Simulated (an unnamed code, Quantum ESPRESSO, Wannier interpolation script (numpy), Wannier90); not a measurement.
# FeCo: anomalous Hall and Nernst conductivities from Wannier functions, part 3 of 3

How large a transverse current does the Berry curvature of FeCo drive, and how does it follow the filling?

Quantum ESPRESSO and Wannier90; PBEsol, plane waves, spinors with spin–orbit coupling; Wannier interpolation.

So far. Step 8 (Interpolation on dense meshes): On the meshes from coarse to fine the spin Hall component z:xy at 300 K reads 0, -4 and -3 (hbar/e) S/cm. The value is small, and the last step changes it by about 1.

## (9) Spin Hall conductivity by postw90

Level of this step: PBEsol plane-wave DFT on spinors with spin-orbit coupling, PseudoDojo norm-conserving fully relativistic potentials; Wannier interpolation, rigid bands, intrinsic parts; majority spin along the axis (Wannier90).

postw90 gives one component by its own formula, as a check of size and sign.

w.win reads:

```
(the same file with)
berry = true
berry_task = shc
shc_method = qiao
berry_kmesh = 25 25 25
shc_alpha = 1
shc_beta = 2
shc_gamma = 3
kubo_adpt_smr = false
kubo_smr_fixed_en_width = 0.05
fermi_energy_min = 17.2015
fermi_energy_max = 19.2015
fermi_energy_step = 0.1
```

On the command line:

```
OMP_NUM_THREADS=1 mpirun -n 4 postw90.x w > shc.out
```

What it wrote:

```text
[excerpt: banners, tables of k-points and intermediate centres left out]
                                    SYSTEM
                                    ------
                              Lattice Vectors (Ang)
                    a_1     2.857000   0.000000   0.000000
                    a_2     0.000000   2.857000   0.000000
                    a_3     0.000000   0.000000   2.857000
                   Unit Cell Volume:      23.32012  (Ang^3)
                        Reciprocal-Space Vectors (Ang^-1)
                    b_1     2.199225   0.000000   0.000000
                    b_2     0.000000   2.199225   0.000000
                    b_3     0.000000   0.000000   2.199225
 *----------------------------------------------------------------------------*
 |   Site       Fractional Coordinate          Cartesian Coordinate (Ang)     |
 +----------------------------------------------------------------------------+
 | fe   1   0.50000   0.50000   0.50000   |    1.42850   1.42850   1.42850    |
 | co   1   0.00000   0.00000   0.00000   |    0.00000   0.00000   0.00000    |
 *----------------------------------------------------------------------------*
 *-------------------------------- POSTW90 -----------------------------------*
 |  Number of Wannier Functions               :                36             |
 |  Number of electrons per state             :                 1             |
 |  Scissor shift applied to conduction bands :             0.000             |
 |  Number of valence bands                   :       not defined             |
 |  Fermi energy     :      21 steps from   17.201 to   19.201 eV             |
 |  Output verbosity (1=low, 5=high)          :                 1             |
 |  Timing Level (1=low, 5=high)              :                 1             |
[... cut ...]
 +----------------------------------------------------------------------------+
 | Completeness relation is fully satisfied [Eq. (B1), PRB 56, 12847 (1997)]  |
 +----------------------------------------------------------------------------+
 |                  b_k Vectors (Ang^-1) and Weights (Ang^2)                  |
 |                  ----------------------------------------                  |
 |            No.         b_k(x)      b_k(y)      b_k(z)        w_b           |
 |            ---        --------------------------------     --------        |
 +----------------------------------------------------------------------------+
 |                           b_k Directions (Ang^-1)                          |
 |                           -----------------------                          |
 |            No.           x           y           z                         |
 |            ---        --------------------------------                     |
 +----------------------------------------------------------------------------+
 Reading restart information from file w.chk :
 written on   at 23:30:29 ... done
 Reading overlaps from w.mmn in get_AA_R
 Reading spin matrices from w.spn in get_SS_R : Created
 Reading spin matrices from w.spn in get_SHC_R : Created
 Reading overlaps from w.mmn in get_SHC_R
 Properties calculated in module  b e r r y
   * Spin Hall Conductivity
     Qiao's SHC (Phys.Rev.B 98.214402)
     Fermi energy scan
 Calculation started
 Interpolation grid: 25 25 25
 Using fixed smearing
       fixed smearing width    0.050 eV
 Output data files related to Spin Hall conductivity:
   * w-shc-fermiscan.dat
 All done: postw90 exiting
```

Hardware: 4 MPI ranks of Intel Xeon at 2.50GHz (Skylake/Cascade Lake), shared host.

T = 0 K, mesh [25, 25, 25]. Table of spin Hall conductivity, z:xy by shift of the Fermi energy, zero at the Fermi energy typed for the model:

| shift of the Fermi energy (eV) | spin Hall conductivity, z:xy ((hbar/e) S/cm) |
| --- | --- |
| -1.000 | 190 |
| -0.900 | 298 |
| -0.800 | 89.6 |
| -0.700 | 87.6 |
| -0.600 | 5.1 |
| -0.500 | 58.1 |
| -0.400 | 39.5 |
| -0.300 | 99.3 |
| -0.200 | 7 |
| -0.100 | 18.1 |
| 0.000 | -26.1 |
| 0.100 | 18 |
| 0.200 | 154 |
| 0.300 | 207 |
| 0.400 | 23.6 |
| 0.500 | -40.8 |
| 0.600 | 94.6 |
| 0.700 | 287 |
| 0.800 | 210 |
| 0.900 | 457 |
| 1.000 | 110 |

The scan is centred on the Fermi energy typed for the model. At zero temperature and on this coarse mesh it is a rough check: at zero shift it gives -26.1, and the dense sum at 300 K gave -2.6 for this component. The two also damp close pairs of states differently (0.05 and 0.02 eV), which matters where spin–orbit splittings are that small.

## (10) Size in conductance quanta

The volume an atom is 11.66 Å³, and its cube root, d = 2.27 Å, serves as a length scale. One conductance quantum over that length gives (e²/h)/d = 3.874×10⁻⁵ S / 2.27×10⁻⁸ cm = 1707 S/cm. The computed -278 S/cm is -0.16 of that. For a sample with a resistivity of 50 μΩ cm (σ = 2×10⁴ S/cm, a value assumed for the example) the Hall angle would be -278/20000 = -1.4 %.

## (11) What came out

```json
{
  "state": "ferromagnetic",
  "anomalous Hall conductivity at 300 K (yz, zx, xy)": "0, 0, -278 S/cm",
  "anomalous Nernst conductivity at 300 K (yz, zx, xy)": "0, 0, 0.4 A/(m K)",
  "spin Hall conductivity z:xy (spin:current,field) at 300 K": "-3 (hbar/e) S/cm",
  "Wannier functions": "36, miss along the path 8 meV r.m.s. near the Fermi energy"
}
```

What this shows: At 300 K the intrinsic Hall conductivity along the spin axis is -278 S/cm. The spin Hall conductivity z:xy is -3 (hbar/e) S/cm (in doubt, see below). Within ±1.0 eV this spin Hall component is largest in size, about 506, with the Fermi energy shifted by 0.85 eV; away from zero shift the mesh wasn't checked. In doubt: the spin Hall value (its sign changes between the meshes; on the coarsest mesh the averaging over the point group removed a part that isn't small against it). A shift of the Fermi energy by ±0.1 eV moves the largest component between -296 and -229 S/cm. The Nernst value follows the slope of the Hall curve: the Mott formula on that slope gives 0.38 A/(m K) against 0.4 from the full integral. The curvature on the map reaches about 22 Å². In the results only the spin Hall component with the spin along the moments is given; where spin–orbit splittings are small, it also hangs on the damping of close pairs (0.02 eV here). Only the intrinsic part is computed; wherever there are carriers, scattering adds side-jump and skew parts of either sign. The typed magnetic state was kept; it was not shown to be the lowest, and a real sample may order otherwise.

[Logs and program files are shortened in this print: banners, set-up blocks, solver, clock and traceback lines can be left out without a mark of their own.]

[Logs are printed without paths, hosts, clocks, repeated set-up lines and the standing remarks that a program may print on its own settings, such as how far it seeks lower states.]

[Hosts, paths, dates, database ids (printed as entryN), source tags and the programs' standing remarks are cut or masked in the printed files.]

[Where a cell is said to come from a database of computed structures, the database is the Materials Project.]

[Lattice constants of own cells that a recipe calls measured were typed without a cited source.]

[This study's Quantum ESPRESSO runs used version 7.5.]
